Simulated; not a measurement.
**AlPO4 (I-4): converging the G0W0 gap**

How do accuracy and time trade against each other in G0W0 on AlPO4 (I-4)?

Method: G0W0 on LDA, plane waves, PAW; PAW set soft_1.

## (1) Set-up

Symmetry: I-4, No. 82, tetragonal system. The conventional cell has a = 5.021 Å, b = 5.021 Å, c = 7.378 Å, α = 90.00°, β = 90.00°, γ = 90.00°. Al has 4 O at 1.73 Å nearest. P has 4 O at 1.52 Å nearest. Nearest to O lie 1 P at 1.52 Å and 1 Al at 1.73 Å. Farther neighbours and most contacts between anions are not listed.

The cell and positions are those that the Materials Project relaxed with its own functionals (PBE, PBE+U or r2SCAN), kept fixed.

## (2) 121 empty bands, screening to 69 eV

G0W0 replaces the xc potential by the self-energy, built once from these orbitals. Only a window of levels is corrected, while the sums run over the empty bands that the input names. This step takes PAW set soft_1 files.

Contents of input.yaml:

```yaml
crystal:
  lattice:
    - [-2.5103561541, 2.5103561541, 3.6890807833]
    - [2.5103561541, -2.5103561541, 3.6890807833]
    - [2.5103561541, 2.5103561541, -3.6890807833]
  atoms:
    - { symbol: Al, position: [0.0, 0.0, 0.0] }
    - { symbol: P, position: [0.75, 0.25, 0.5] }
    - { symbol: O, position: [0.96197863, 0.59811174, 0.82492434] }
    - { symbol: O, position: [0.86294571, 0.03802137, 0.63613311] }
    - { symbol: O, position: [0.7731874, 0.13705429, 0.17507566] }
    - { symbol: O, position: [0.40188826, 0.2268126, 0.36386689] }
kpoints:
  mp_grid: { grid: [6, 6, 6] }
hamiltonian:
  xc: lda
  pseudopotentials: { kind: paw, paw: { folder: soft_1 }, xc_functional: pbe }
scf:
  occupations: { method: fixed }
gw:
  n_empty_bands: 121
  ecut_chi: 69
  qp_bands: [v2, c2]
  qp_kpoints: band_edges
  screening: { model: contour_deformation }
```

Command:

```console
> dft run input.yaml --threads 2 --pin off --max-ram 73728MiB --backend cuda --events-out ev --progress --plain --runs-dir out --devices 1 --max-vram 13GiB
```

Numbers of over 12 decimals in the logs are rounded to 6 here.

The program printed:

```text
GPUs: using 1 of 1 available (devices: 1).
Engine: dft, x86_64-unknown-linux-gnu
Pseudopotentials: kind: paw
Pseudopotential: Al, paw, valence charge 3, recommended cutoff 420 eV (normal), soft_1/Al.paw
Pseudopotential: P, paw, valence charge 5, recommended cutoff 420 eV (normal), soft_1/P.paw
Pseudopotential: O, paw, valence charge 6, recommended cutoff 420 eV (normal), soft_1/O.paw
Functional definition: SPW92
  exchange = slater_x
  correlation = pw_c
device memory: the entry about to start is reckoned to put 1.4 GiB on a device that reports 48.4 GiB free (of which the cap on the GPU budget leaves the run 13.0 GiB)
GPU FFT provider: cuFFT
GPU libraries: cuBLAS 13.8.2, cuFFT 12.4.0, cuSOLVER 12.3.4
Crystal: 6 atoms, lattice volume = 92.993 Å³
Basis set: ecut = 420 eV, 1849 PW (Γ)
Bands: 22, of which v1, the nominal top of the filled ones, is band 16 counted from 1 (15 counted from 0)
Symmetry: 4 space group operations
Space group: I-4 (ITA 82), of the structure as read, at distance tolerance 4.5e-5 Å
k-points: 36 of 216 (time reversal used)
Non-local potential: Al, projectors of the file, l = 0: 2, l = 1: 2, l = 2: 1
Non-local potential: P, projectors of the file, l = 0: 2, l = 1: 2, l = 2: 1
Non-local potential: O, projectors of the file, l = 0: 2, l = 1: 2, l = 2: 1
PAW form: soft (Blöchl's): semilocal exchange-correlation on the pseudo side does not see the compensation charge
PAW frozen core: Al, regenerated for the run's functional, and the local potential with it (the file was generated under x = pbe(κ = 0.804, μ = 0.219515), c = pbe(β = 0.066725))
PAW frozen core: P, regenerated for the run's functional, and the local potential with it (the file was generated under x = pbe(κ = 0.804, μ = 0.219515), c = pbe(β = 0.066725))
PAW frozen core: O, regenerated for the run's functional, and the local potential with it (the file was generated under x = pbe(κ = 0.804, μ = 0.219515), c = pbe(β = 0.066725))
PAW one-centre angular grid: Al, 110 points (default); XC on 64 Gauss nodes
PAW one-centre angular grid: P, 110 points (default); XC on 64 Gauss nodes
PAW one-centre angular grid: O, 110 points (default); XC on 64 Gauss nodes
Initial density: superposition of atomic densities (chi_scale 0.1, normalization cell, long waves kept (reshape's long-wave potential 0.00 eV rms))
Initial wavefunctions: pseudopotential atomic-orbital guess
GPU buffer pool allocated for 46656 grid points (all kernels)
GPU transforms: local potential and band sums: pruned to the plane-wave sphere, on 36×36×36
Functional: x = slater, c = lda
SCF iter   1: F=—  HF=-3469.268198 eV  |F-HF|=—  |Δ(HF+E_count)|=         —  Δρ=1.15e-1  dr2=1.09e1  ethr=3.10e-3  ⟨swp⟩=5.3  Hψ=4159  notcnv=0  defer=123
preconditioner: auto → none  [insulator: Δε(μ)=7.302 eV  Ē_g=17.802 eV  n_scr=14 (ndim 8)  ℏωp=21.8 eV  f_vac=0.165  ε∞_Penn≈2.5]
SCF iter   2: F=—  HF=-3466.367375 eV  |F-HF|=—  |Δ(HF+E_count)|=    2.90e0  Δρ=6.04e-2  dr2=1.53e0  ethr=3.10e-3  ⟨swp⟩=4.1  Hψ=2270  notcnv=0  defer=121
SCF iter   3: F=—  HF=-3465.913620 eV  |F-HF|=—  |Δ(HF+E_count)|=   4.54e-1  Δρ=1.76e-2  dr2=1.24e-1  ethr=3.10e-3  ⟨swp⟩=2.2  Hψ=1430  notcnv=0  defer=118
SCF iter   4: F=—  HF=-3465.889736 eV  |F-HF|=—  |Δ(HF+E_count)|=   2.39e-2  Δρ=1.80e-3  dr2=3.66e-3  ethr=3.88e-4  ⟨swp⟩=2.8  Hψ=1491  notcnv=0  defer=144
SCF iter   5: F=—  HF=-3465.888908 eV  |F-HF|=—  |Δ(HF+E_count)|=   8.28e-4  Δρ=3.86e-4  dr2=8.59e-5  ethr=1.14e-5  ⟨swp⟩=3.6  Hψ=1531  notcnv=0  defer=144
SCF iter   6: F=—  HF=-3465.888892 eV  |F-HF|=—  |Δ(HF+E_count)|=   1.53e-5  Δρ=9.49e-5  dr2=3.30e-6  ethr=2.68e-7  ⟨swp⟩=2.6  Hψ=1421  notcnv=0  defer=144
SCF iter   7: F=-3465.888894 eV  HF=-3465.888894 eV  |F-HF|=2.01e-8  |Δ(HF+E_count)|=   1.35e-6  Δρ=1.59e-5  dr2=7.33e-8  ethr=3.13e-10  ⟨swp⟩=12.5  Hψ=5178  notcnv=0
SCF 1 converged in 7 iterations: F = -3465.888894 eV  dr2 = 7.33e-8
  greatest PAW one-centre occupation: 0.857 electrons in one spin orbital (limit 2), on the O atom at site 5 (counted from 0), in its partial waves of l = 0
device memory: the entry about to start is reckoned to put 1.6 GiB (of the 1.7 GiB reckoned in all, the device holds 0.1 GiB already) on a device that reports 48.4 GiB free (of which the cap on the GPU budget leaves the run 12.9 GiB)
NSCF: frozen V_eff on 36 k-points, pencils in batches of 32, up to order 88
the band table was solved once the SCF had ended and its energy, with any forces and stress, was formed, with the checks that follow a solve (4236 applications of the Hamiltonian). They found nothing against the state; the energy, forces and stress were not computed again (output.eigenvalues in the input reference)
device memory: the entry about to start is reckoned to put 2.8 GiB on a device that reports 48.5 GiB free (of which the cap on the GPU budget leaves the run 13.0 GiB)
NSCF: frozen V_eff on 36 k-points
G₀W₀ screening: q 1/36
[... further progress lines ...]
device memory: the entry about to start is reckoned to put 0.4 GiB on a device that reports 54.2 GiB free (of which the cap on the GPU budget leaves the run 13.0 GiB)
NSCF: frozen V_eff on 1 k-points
device memory: the entry about to start is reckoned to put 0.4 GiB on a device that reports 53.2 GiB free (of which the cap on the GPU budget leaves the run 13.0 GiB)
NSCF: frozen V_eff on 1 k-points
device memory: the entry about to start is reckoned to put 0.4 GiB on a device that reports 53.2 GiB free (of which the cap on the GPU budget leaves the run 13.0 GiB)
NSCF: frozen V_eff on 1 k-points
SCF converged after 7 iterations
Free energy (F): -3465.888894 eV
Harris-Foulkes:  -3465.888894 eV  (|F-HF|=2.01e-8)
Internal energy: -3465.888894 eV  (E = F + TS)
E sigma→0 (E₀):  -3465.888894 eV
Fermi energy:    0.141894 eV
--- Per-component energies (eV) ---
  E_band       = -213.689044
  E_kinetic    = 785.367671
  E_local      = -2463.972836  (includes V_loc(G=0)·N_el)
  E_nonlocal   = 260.302580
  E_hartree    = 927.809814
  E_xc         = -393.320994
  E_vxc        = -455.595004  (∫ρ·V_xc dr)
  E_paw        = -1585.957088  (= ΣΔE_a)
  E_vpaw       = -195.403937  (= ΣTr[D̂ρ^β])
  E_aug_tail   = 0.003257  (compensation charges beyond the density's cutoff)
  E_ewald      = -996.682051
  E_core_change = 0.560754  (= ΣΔE_core)
  E_smearing   = -0.000000  (= −TS)
  E_closure    = 0.000000  (closes the sum)
  Σ components = -3465.888894   (vs F -3465.888894, Δ=0.00e0)
--- Band table (eV; the first three rows and the last of 36) ---
  k-point 0: bands = [... 12 lower, -1.5761, -0.4258, 0.1419, 0.1419, 5.7755, 8.7758, 10.3606, 10.3606, ... 2 higher]
  k-point 1: bands = [... 12 lower, -1.6399, -0.3932, 0.0606, 0.0852, 6.3165, 9.0692, 9.7162, 10.2144, ... 2 higher]
  k-point 2: bands = [... 12 lower, -1.5870, -0.3739, -0.1004, -0.0463, 7.5791, 9.3267, 9.6447, 10.1415, ... 2 higher]
  k-point 35: bands = [... 12 lower, -1.9526, -0.7282, -0.1291, -0.1291, 8.4413, 8.9465, 10.1059, 10.1059, ... 2 higher]
--- G₀W₀: contour deformation, 5 samples at zero and on the imaginary axis and 3 off it, 216 q-points, 121 empty bands' worth ---
  eigenvalues of the whole cell's RPA ε∞ on this k-mesh (on a slab, of 1 + 4πα/V) = 2.1036, 2.1036, 2.1131; static W/v taken at q = 0 is 0.474667
  gw.qp_kpoints: band_edges: 36 of 36 stored k-points solved, in 1 pass; an edge of the gap read off the rows below is read off those points alone
    ik  band        ε_KS         Σx   Σc(E_QP)       V_xc       Z   E_QP_lin       E_QP  E_QP is
     0    15      0.1419   -26.5268     4.2857   -20.7517  0.8126    -1.3666    -1.3475  root
     0    16      0.1419   -26.5268     4.2857   -20.7517  0.8126    -1.3666    -1.3475  root
     0    17      5.7755    -6.0337    -2.9990   -10.5292  0.8807     7.2840     7.2720  root
     0    18      8.7758    -6.2348    -3.5888   -12.0328  0.8653    11.0170    10.9850  root
     1    15      0.0606   -26.4740     4.2926   -20.6794  0.8123    -1.4609    -1.4413  root
     1    16      0.0852   -26.5116     4.2916   -20.7253  0.8124    -1.4288    -1.4095  root
     1    17      6.3165    -6.3329    -2.9799   -10.8829  0.8776     7.9003     7.8866  root
     1    18      9.0692    -6.4223    -3.6724   -12.3637  0.8632    11.3731    11.3382  root
     2    15     -0.1004   -26.4247     4.3084   -20.5955  0.8116    -1.6416    -1.6212  root
     2    16     -0.0463   -26.5206     4.3040   -20.7166  0.8120    -1.5658    -1.5462  root
     2    17      7.5791    -6.4740    -3.0085   -11.1942  0.8724     9.3084     9.2906  root
     2    18      9.3267    -7.0730    -3.7066   -13.0533  0.8621    11.6364    11.6003  root
     3    15     -0.1540   -26.4590     4.3066   -20.6413  0.8116    -1.6853    -1.6652  root
     3    16     -0.1427   -26.6163     4.3178   -20.8004  0.8118    -1.6603    -1.6407  root
     3    17      8.5699    -5.2885    -3.0764   -10.0671  0.8735    10.2908    10.2721  root
     3    18      9.1635    -7.8950    -3.3064   -13.3452  0.8596    11.3397    11.3073  root
     4    15      0.0680   -26.4947     4.2919   -20.7040  0.8123    -1.4502    -1.4307  root
     4    16      0.1016   -26.4694     4.2843   -20.6881  0.8126    -1.4148    -1.3955  root
     4    17      6.1719    -6.2424    -2.9859   -10.7780  0.8785     7.7348     7.7216  root
     4    18      8.9552    -6.3450    -3.6101   -12.1840  0.8641    11.2173    11.1841  root
     5    15     -0.0962   -26.3989     4.3022   -20.5749  0.8116    -1.6385    -1.6180  root
     5    16      0.0425   -26.4687     4.2940   -20.6733  0.8124    -1.4784    -1.4589  root
     5    17      7.0697    -6.4358    -3.0127   -11.1103  0.8745     8.7476     8.7315  root
     5    18      9.3295    -7.0488    -3.7363   -13.0894  0.8618    11.6709    11.6338  root
[...]
34    15     -0.1988   -26.2716     4.3018   -20.4371  0.8113    -1.7525    -1.7316  root
    34    16     -0.1746   -26.2766     4.2964   -20.4522  0.8115    -1.7232    -1.7025  root
    34    17      8.7442    -5.3378    -3.0733   -10.1514  0.8720    10.5044    10.4845  root
    34    18      9.1784    -7.7931    -3.2666   -13.1772  0.8597    11.3276    11.2958  root
    35    15     -0.1291   -26.3785     4.2948   -20.5734  0.8117    -1.6596    -1.6395  root
    35    16     -0.1291   -26.3785     4.2948   -20.5734  0.8117    -1.6596    -1.6395  root
    35    17      8.4413    -5.4883    -3.0488   -10.2645  0.8725    10.1879    10.1687  root
    35    18      8.9465    -7.6260    -3.1559   -12.8334  0.8613    11.0270    10.9980  root
```

Wall time 80 s (1 × NVIDIA H100 80GB HBM3 (shared by 6 runs) with 2 threads of AMD EPYC 7R13 (Zen 3), shared host); peak memory 1.3 GiB.

Reading the cycles: dr2 is the Hartree energy of the density residual (eV), the measure of convergence; HF is the Harris–Foulkes estimate of the energy, which meets the free energy F at convergence.

This step gave:

* bands summed: 137
* RPA ε∞ on this mesh (eigenvalues): 2.104, 2.104, 2.113
* plane waves in the screening matrix: 121
* q-points in the mesh: 216
* G0W0 gap on the mesh: 8.620 eV
* k of the valence top: 0, 0, 0
* k of the conduction bottom: 0, 0, 0
* starting gap on the mesh: 5.634 eV
* Z at the valence top: 0.8126
* Z at the conduction bottom: 0.8807
* least direct G0W0 gap on the computed points: 8.620 eV

The gap on the mesh goes from 5.63 eV to 8.62 eV, a correction of +2.99 eV. Between the two edge states, bare exchange in place of the xc potential would open the gap by 10.27 eV, and correlation takes back 7.28 eV.

## (3) 342 empty bands, screening to 138 eV

Another rung: the empty bands reach about as high as the screening cutoff, so the two stay in balance.

Changes to input.yaml since step 2:

```diff
@@ -20,4 +20,4 @@
 gw:
-  n_empty_bands: 121
-  ecut_chi: 69
+  n_empty_bands: 342
+  ecut_chi: 138
   qp_bands: [v2, c2]
```

The program printed:

```text
GPUs: using 1 of 1 available (devices: 1).
[...]
GPU FFT provider: cuFFT
GPU libraries: cuBLAS 13.8.2, cuFFT 12.4.0, cuSOLVER 12.3.4
Crystal: 6 atoms, lattice volume = 92.993 Å³
Basis set: ecut = 420 eV, 1849 PW (Γ)
Bands: 22, of which v1, the nominal top of the filled ones, is band 16 counted from 1 (15 counted from 0)
Symmetry: 4 space group operations
[...]
k-points: 36 of 216 (time reversal used)
[...]
GPU buffer pool allocated for 46656 grid points (all kernels)
[...]
SCF iter   1: F=—  HF=-3469.268198 eV  |F-HF|=—  |Δ(HF+E_count)|=         —  Δρ=1.15e-1  dr2=1.09e1  ethr=3.10e-3  ⟨swp⟩=5.3  Hψ=4159  notcnv=0  defer=123
[...]
SCF iter   7: F=-3465.888894 eV  HF=-3465.888894 eV  |F-HF|=2.01e-8  |Δ(HF+E_count)|=   1.35e-6  Δρ=1.59e-5  dr2=7.33e-8  ethr=3.13e-10  ⟨swp⟩=12.5  Hψ=5178  notcnv=0
SCF 1 converged in 7 iterations: F = -3465.888894 eV  dr2 = 7.33e-8
[...]
NSCF: frozen V_eff on 36 k-points, pencils in batches of 32, up to order 88
[...]
NSCF: frozen V_eff on 36 k-points
G₀W₀ screening: q 1/36
[... further progress lines ...]
[...]
SCF converged after 7 iterations
Free energy (F): -3465.888894 eV
[...]
Internal energy: -3465.888894 eV  (E = F + TS)
E sigma→0 (E₀):  -3465.888894 eV
Fermi energy:    0.141894 eV
[...]
--- Band table (eV; the first three rows and the last of 36) ---
  k-point 0: bands = [... 12 lower, -1.5761, -0.4258, 0.1419, 0.1419, 5.7755, 8.7758, 10.3606, 10.3606, ... 2 higher]
  k-point 1: bands = [... 12 lower, -1.6399, -0.3932, 0.0606, 0.0852, 6.3165, 9.0692, 9.7162, 10.2144, ... 2 higher]
  k-point 2: bands = [... 12 lower, -1.5870, -0.3739, -0.1004, -0.0463, 7.5791, 9.3267, 9.6447, 10.1415, ... 2 higher]
  k-point 35: bands = [... 12 lower, -1.9526, -0.7282, -0.1291, -0.1291, 8.4413, 8.9465, 10.1059, 10.1059, ... 2 higher]
[...]
bands read: the sum over 358 bands ends inside a degenerate multiplet in 1 slot, whose members it reads at an even weight; the widest, k=35: bands 358 to 359 (counted from 1) at 1/2 each
[...]
0    15      0.1419   -26.5268     3.9859   -20.7517  0.8056    -1.6750    -1.6473  root
     0    16      0.1419   -26.5268     3.9859   -20.7517  0.8056    -1.6750    -1.6473  root
     0    17      5.7755    -6.0337    -3.0316   -10.5292  0.8777     7.2504     7.2394  root
     0    18      8.7758    -6.2348    -3.8042   -12.0328  0.8628    10.7950    10.7696  root
     1    15      0.0606   -26.4740     3.9949   -20.6794  0.8053    -1.7673    -1.7390  root
     1    16      0.0852   -26.5116     3.9920   -20.7253  0.8055    -1.7370    -1.7091  root
     1    17      6.3165    -6.3329    -3.0371   -10.8829  0.8746     7.8415     7.8294  root
     1    18      9.0692    -6.4223    -3.8979   -12.3637  0.8605    11.1402    11.1127  root
[...]
35    15     -0.1291   -26.3785     3.9949   -20.5734  0.8049    -1.9684    -1.9394  root
    35    16     -0.1291   -26.3785     3.9949   -20.5734  0.8049    -1.9684    -1.9394  root
    35    17      8.4413    -5.4883    -3.1688   -10.2645  0.8705    10.0647    10.0487  root
    35    18      8.9465    -7.6260    -3.3265   -12.8334  0.8576    10.8508    10.8274  root
```

It took 4.8 min on 1 × NVIDIA H100 80GB HBM3 (shared by 6 runs) with 2 threads; peak memory 2.3 GiB.

This step gave:

| Property | Result |
| --- | --- |
| bands summed | 358 |
| RPA ε∞ on this mesh (eigenvalues) | 2.089, 2.089, 2.098 |
| plane waves in the screening matrix | 331 |
| q-points in the mesh | 216 |
| G0W0 gap on the mesh | 8.887 eV |
| k of the valence top | 0, 0, 0 |
| k of the conduction bottom | 0, 0, 0 |
| starting gap on the mesh | 5.634 eV |
| Z at the valence top | 0.8056 |
| Z at the conduction bottom | 0.8777 |
| least direct G0W0 gap on the computed points | 8.887 eV |

Against the run with 6×6×6 mesh, 121 empty bands, screening to 69 eV, PAW set soft_1 files, the gap moves by +0.27 eV.

## (4) 736 empty bands, screening to 230 eV

Changes to input.yaml since step 3:

```diff
@@ -20,4 +20,4 @@
 gw:
-  n_empty_bands: 342
-  ecut_chi: 138
+  n_empty_bands: 736
+  ecut_chi: 230.0
   qp_bands: [v2, c2]
```

The program printed:

```text
GPUs: using 1 of 1 available (devices: 1).
[...]
GPU FFT provider: cuFFT
GPU libraries: cuBLAS 13.8.2, cuFFT 12.4.0, cuSOLVER 12.3.4
Crystal: 6 atoms, lattice volume = 92.993 Å³
Basis set: ecut = 420 eV, 1849 PW (Γ)
Bands: 22, of which v1, the nominal top of the filled ones, is band 16 counted from 1 (15 counted from 0)
Symmetry: 4 space group operations
[...]
k-points: 36 of 216 (time reversal used)
[...]
1    18      9.0692    -6.4223    -3.9784   -12.3637  0.8602    11.0573    11.0322  root
[...]
35    15     -0.1291   -26.3785     3.7777   -20.5734  0.8018    -2.1939    -2.1566  root
    35    16     -0.1291   -26.3785     3.7777   -20.5734  0.8018    -2.1939    -2.1566  root
    35    17      8.4413    -5.4883    -3.2439   -10.2645  0.8698     9.9879     9.9736  root
    35    18      8.9465    -7.6260    -3.4313   -12.8334  0.8565    10.7431    10.7226  root
[key lines of the parts left out:]
SCF converged after 7 iterations
Free energy (F): -3465.888894 eV
Fermi energy:    0.141894 eV
```

Run time: 16 min. Hardware: 1 × NVIDIA H100 80GB HBM3 (shared by 6 runs) with 2 threads; peak memory 5.7 GiB; 29 min of CPU time.

Numbers from this step:

```
bands summed                                 : 752
RPA ε∞ on this mesh (eigenvalues)            : 2.083, 2.083, 2.092
plane waves in the screening matrix          : 741
G0W0 gap on the mesh                         : 9.044 eV
k of the valence top                         : 0, 0, 0
k of the conduction bottom                   : 0, 0, 0
starting gap on the mesh                     : 5.634 eV
least direct G0W0 gap on the computed points : 9.044 eV
```

Against the run with 6×6×6 mesh, 342 empty bands, screening to 138 eV, PAW set soft_1 files, the gap moves by +0.16 eV.

## (5) Changing the k mesh: 4×4×4 mesh, 342 empty bands, screening to 138 eV, PAW set soft_1 files

Only the mesh changes. It samples the long-range screening, which converges on its own terms. Bands and cutoff differ from the step before, so it is read against an earlier run that matches them.

Changes to input.yaml since step 4:

```diff
@@ -13,3 +13,3 @@
 kpoints:
-  mp_grid: { grid: [6, 6, 6] }
+  mp_grid: { grid: [4, 4, 4] }
 hamiltonian:
@@ -20,4 +20,4 @@
 gw:
-  n_empty_bands: 736
-  ecut_chi: 230.0
+  n_empty_bands: 342
+  ecut_chi: 138
   qp_bands: [v2, c2]
```

The program printed:

```text
GPUs: using 1 of 1 available (devices: 1).
[...]
GPU FFT provider: cuFFT
GPU libraries: cuBLAS 13.8.2, cuFFT 12.4.0, cuSOLVER 12.3.4
Crystal: 6 atoms, lattice volume = 92.993 Å³
Basis set: ecut = 420 eV, 1849 PW (Γ)
Bands: 22, of which v1, the nominal top of the filled ones, is band 16 counted from 1 (15 counted from 0)
Symmetry: 4 space group operations
[...]
k-points: 14 of 64 (time reversal used)
[...]
1    18      9.2966    -6.7060    -4.0002   -12.7947  0.8589    11.4147    11.3850  root
[...]
13    15     -0.1291   -26.3857     3.9991   -20.5734  0.8048    -1.9714    -1.9423  root
    13    16     -0.1291   -26.3857     3.9991   -20.5734  0.8048    -1.9714    -1.9423  root
    13    17      8.4413    -5.4846    -3.1728   -10.2645  0.8703    10.0644    10.0483  root
    13    18      8.9465    -7.6226    -3.3299   -12.8334  0.8575    10.8508    10.8274  root
[key lines of the parts left out:]
SCF converged after 7 iterations
Free energy (F): -3465.888687 eV
Fermi energy:    0.141935 eV
```

Run time: 43 s. Hardware: 1 × NVIDIA H100 80GB HBM3 (shared by 6 runs) with 2 threads; peak memory 1.5 GiB.

Numbers from this step:

- bands summed: 358
- RPA ε∞ on this mesh (eigenvalues): 2.089, 2.089, 2.098
- plane waves in the screening matrix: 331
- G0W0 gap on the mesh: 8.892 eV
- k of the valence top: 0, 0, 0
- k of the conduction bottom: 0, 0, 0
- starting gap on the mesh: 5.634 eV
- least direct G0W0 gap on the computed points: 8.892 eV

Against the run with 6×6×6 mesh, 342 empty bands, screening to 138 eV, PAW set soft_1 files, the gap moves by +0.005 eV.

(Continued in part 2 of 2.)

[Paths, hosts, dates, memory and timing lines, banners, echoed tables and standing remarks are left out of the program output.]

[Logs are printed without paths, hosts, clocks, repeated set-up lines and the standing remarks that a program may print on its own settings, such as how far it seeks lower states.]

[Runs of the session that timed out or met a known fault of the program may be left out.]

[Cells called generated may have been cut or substituted from an entry of the Crystallography Open Database or the Materials Project.]

[Hosts, paths, dates, database ids (printed as entryN), source tags and the programs' standing remarks are cut or masked in the printed files.]
